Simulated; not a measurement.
# Heat capacity at 50 K and zero-point energy of rock-salt LuP from three phonon edge frequencies

## Problem

Lutetium phosphide is taken here in the rock-salt structure (Fm-3m), with one heavy Lu and one light P atom in the primitive cell. The starting structure of the calculation came from the Materials Project; it need not be the stable polymorph. The computed phonon spectrum has a gap between its three acoustic and three optical branches.

The heat capacity is needed for a thermal budget at low temperature, and the zero-point energy for comparing the energies of phases. Both normally require the whole spectrum. The question is how much of them the edges of the two groups of branches already fix.

| quantity | symbol | value | unit | origin |
| --- | --- | --- | --- | --- |
| top of the acoustic branches | ν~_a | 161.3 | cm⁻¹ | computed [1] |
| bottom of the optical branches | ν~_1 | 266.2 | cm⁻¹ | computed [1] |
| top of the optical branches | ν~_2 | 333.4 | cm⁻¹ | computed [1] |
| temperature | T | 50 | K | chosen condition |
| highest second-lowest frequency over the computed wavevectors (about the top of the transverse acoustic branches) | ν~_TA | 108.9 | cm⁻¹ | computed [1] |
| arithmetic mean frequency of the whole spectrum | ⟨ν~⟩ | 202.0 | cm⁻¹ | computed [1] |

[1] Computed: unnamed code, DFT LDA, scalar-relativistic, plane waves, PAW.

Constants: hc/k_B = 1.4388 K per cm⁻¹; R = 8.3145 J/(mol K); 0.12398 meV per cm⁻¹.

Treat the acoustic branches as a Debye spectrum that ends at ν̃_a, and the optical branches as Einstein oscillators of a single frequency. The last two frequencies in the table are kept for part (d).

(a) Find the acoustic heat capacity a mole of atoms at 50 K.

(b) Choose an Einstein frequency from the two optical edges, and find the optical and the total heat capacity.

(c) Find the zero-point energy an atom.

(d) Compare both quantities with the sum over the full spectrum, and trace the differences to the parts of the model.

## Solution

### The acoustic branches as a Debye spectrum

A harmonic oscillator with reduced frequency t = hcν̃/(k_BT) has the heat capacity k_B t²eᵗ/(eᵗ − 1)². A mole of atoms has 3N_A modes, half of them acoustic, so the classical limit of the acoustic part is 3R/2. The Debye approximation gives these modes a density proportional to ν̃² up to the cut-off. Normalised, this density is 3t²/x_a³, and the average over it is

C_a = (3R/2) × 3I/x_a³, with I = ∫₀^{x_a} t⁴eᵗ/(eᵗ − 1)² dt

The reduced cut-off is

x_a = (hc/k_B) ν̃_a/T = 1.4388 K per cm⁻¹ × 161.3 cm⁻¹ / 50 K = 4.642

The integral is found by Simpson's rule with eight intervals.

Integrand t⁴eᵗ/(eᵗ − 1)² at 9 even points from 0 to the upper limit (arithmetic):

| t | integrand | Simpson weight |
| --- | --- | --- |
| 0 | 0 | 1 |
| 0.5803 | 0.3274 | 4 |
| 1.161 | 1.205 | 2 |
| 1.741 | 2.368 | 4 |
| 2.321 | 3.503 | 2 |
| 2.901 | 4.360 | 4 |
| 3.482 | 4.811 | 2 |
| 4.062 | 4.852 | 4 |
| 4.642 | 4.563 | 1 |

Each integrand is multiplied by its weight, the products are added, and the sum is multiplied by a third of the step, 0.5803/3. This gives I = 13.78, and

C_a = 1.5 × 8.3145 J/(mol K) × 3 × 13.78 / 4.642³ = 5.154 J/(mol K)

This is less than half the classical limit, so the result still depends strongly on where the acoustic modes lie.

### The optical branches as one oscillator

Two of the three optical branches are transverse. A rough rule from ionic crystals puts them at the lower edge and the longitudinal branch at the upper:

ν̃_E = (2ν̃₁ + ν̃₂)/3 = (2 × 266.2 + 333.4)/3 cm⁻¹ = 288.6 cm⁻¹

The settings of the phonon calculation bear on this rule.

The runs behind the computed values (settings):

| task | program | k mesh | q mesh or supercell | cutoff | occupations | volume an atom (Å³) | gap on the mesh (eV) |
| --- | --- | --- | --- | --- | --- | --- | --- |
| phonons by linear response | unnamed code | 12×12×12 | 4×4×4 | 420 eV | methfessel-paxton 0.15 eV | 19.584 | none |

The calculation finds no electronic gap on its mesh. In a metal the carriers screen the long-range field that separates longitudinal from transverse optical modes at the zone centre. The rule therefore loses its usual ground here and serves only as a guess for the centre of the optical band.

The reduced frequency and the heat capacity are

x_E = 1.4388 × 288.6/50 = 8.305

C_o = (3R/2) x_E² e^{x_E}/(e^{x_E} − 1)²

With e^{8.305} = 4044,

C_o = 1.5 × 8.3145 J/(mol K) × 8.305² × 4044/4043² = 0.2128 J/(mol K)

The total is

C_V = C_a + C_o = 5.154 + 0.2128 = 5.367 J/(mol K)

### Zero-point energy

Each mode contributes ½hcν̃. The mean frequency of a Debye spectrum is ¾ of its cut-off, and an atom has 3/2 acoustic and 3/2 optical modes. Hence

Z = (3/2) hc [(3/8)ν̃_a + ½ν̃_E]

The bracket is (3/8) × 161.3 + 288.6/2 = 204.8 cm⁻¹, which is also the model's mean frequency over all modes. Then

Z = 1.5 × 0.12398 meV per cm⁻¹ × 204.8 cm⁻¹ = 38.08 meV

| step | symbol | value | unit |
| --- | --- | --- | --- |
| reduced acoustic cut-off | x_a | 4.642 | – |
| integral of t⁴eᵗ/(eᵗ − 1)² from 0 to the upper limit | I | 13.78 | – |
| acoustic heat capacity a mole of atoms | C_a | 5.154 | J/(mol K) |
| Einstein frequency | ν~_E | 288.6 | cm⁻¹ |
| reduced Einstein frequency | x_E | 8.305 | – |
| optical heat capacity | C_o | 0.2128 | J/(mol K) |
| heat capacity | C_V | 5.367 | J/(mol K) |
| zero-point energy an atom | Z | 38.08 | meV |

### Comparison with the full spectrum

| quantity | by hand | reference | unit | hand value less reference |
| --- | --- | --- | --- | --- |
| heat capacity at 50 K, against the sum over the full harmonic spectrum | 5.367 | 6.340 (a) | J/(mol K) | −0.973 (−15.3 %) |
| zero-point energy an atom, against the sum over the full harmonic spectrum | 38.08 | 37.57 (a) | meV | +0.51 (+1.4 %) |

(a) Full calculation, as in [1].

The reference is the harmonic sum over the full spectrum of the same LDA calculation that gave the edges. The differences therefore measure the simplified shape of the spectrum, not the accuracy of LDA.

**Heat capacity.** The estimate is 15.3 % too low. The optical part can't account for this. For large x_E, C_o varies as x_E²e^{−x_E}, so its logarithmic slope is about 2 − x_E, or −6. Moving every optical mode down to the lower edge, 22.4 cm⁻¹ below ν̃_E, would add only about 0.1 J/(mol K), while 0.973 J/(mol K) is missing.

The acoustic cut-off can account for it. At every computed wavevector the two lowest branches lie at or below ν̃_TA = 108.9 cm⁻¹, so about two thirds of the acoustic modes do. The Debye spectrum places only (108.9/161.3)³ of them there, about three tenths. The cut-off belongs to the longitudinal branch and pushes the transverse modes too high, where they are harder to excite at 50 K.

The size follows from the slope of C_a. Differentiating I/x_a³ gives

d ln C_a/d ln x_a = x_a f(x_a)/I − 3 ≈ −1.5

where f(x_a) is the last integrand in the table. Since the slope weakens as the cut-off falls, closing the gap takes a common cut-off about an eighth lower. The transverse edge is a third lower, so the cause is large enough.

**Zero-point energy.** For any harmonic spectrum Z = (3/2)hc⟨ν̃⟩, so this comparison tests only the mean frequency: 204.8 against 202.0 cm⁻¹. The close agreement rests on cancelling errors. The lower cut-off that would mend the heat capacity would bring the overall mean down by 7 or 8 cm⁻¹, more than the excess of 2.8 cm⁻¹. To restore the mean, the optical modes would have to lie on average about 10 cm⁻¹ above ν̃_E. The full spectrum confirms both shifts: its acoustic mean lies roughly 15 cm⁻¹ below the model's, and its optical mean lies above the Einstein frequency by about the amount just found.

### What the three edges can be trusted for

For this LuP structure the three edges give a heat capacity of about 5.4 J/(mol K) at 50 K, usable as a rough value that is too low, and a zero-point energy of about 38 meV an atom, within a few per cent of the full harmonic sum, though partly because two errors cancel.

At much lower temperatures the model keeps the T³ law, but its coefficient comes from a band edge instead of the sound velocities and shouldn't be relied on. At high temperatures C_V approaches 3R whatever the frequencies. No distinct shoulder at 3R/2 is to be expected in between, because even the highest optical modes lie only about twice as high as the acoustic cut-off.

For a real crystal, LDA frequencies may be wrong by a few per cent; Z changes in proportion, and C_a by about one and a half times as much in the opposite direction. Thermal expansion and the electrons' own heat capacity are absent from both sides of the comparison.

### A neighbouring quantity

The vibrational entropy at 50 K follows from the same two spectra by integrating C_V/T from zero temperature. It gives more weight to the lowest frequencies, and would test more sharply how the model distributes the transverse acoustic modes.

Wall times in the study that this comes from, which may hold more runs than are used here (LDA, LuP, 2 atoms, k-mesh 12×12×12, cutoff 420 eV), all on 4 threads of Arm Neoverse N1, shared host:

| run | q-mesh | runs | wall time |
| --- | --- | --- | --- |
| cell relaxation | – | 2 | 4.7 to 17 s each |
| DFPT phonons | 4×4×4 | 1 | 11 min |
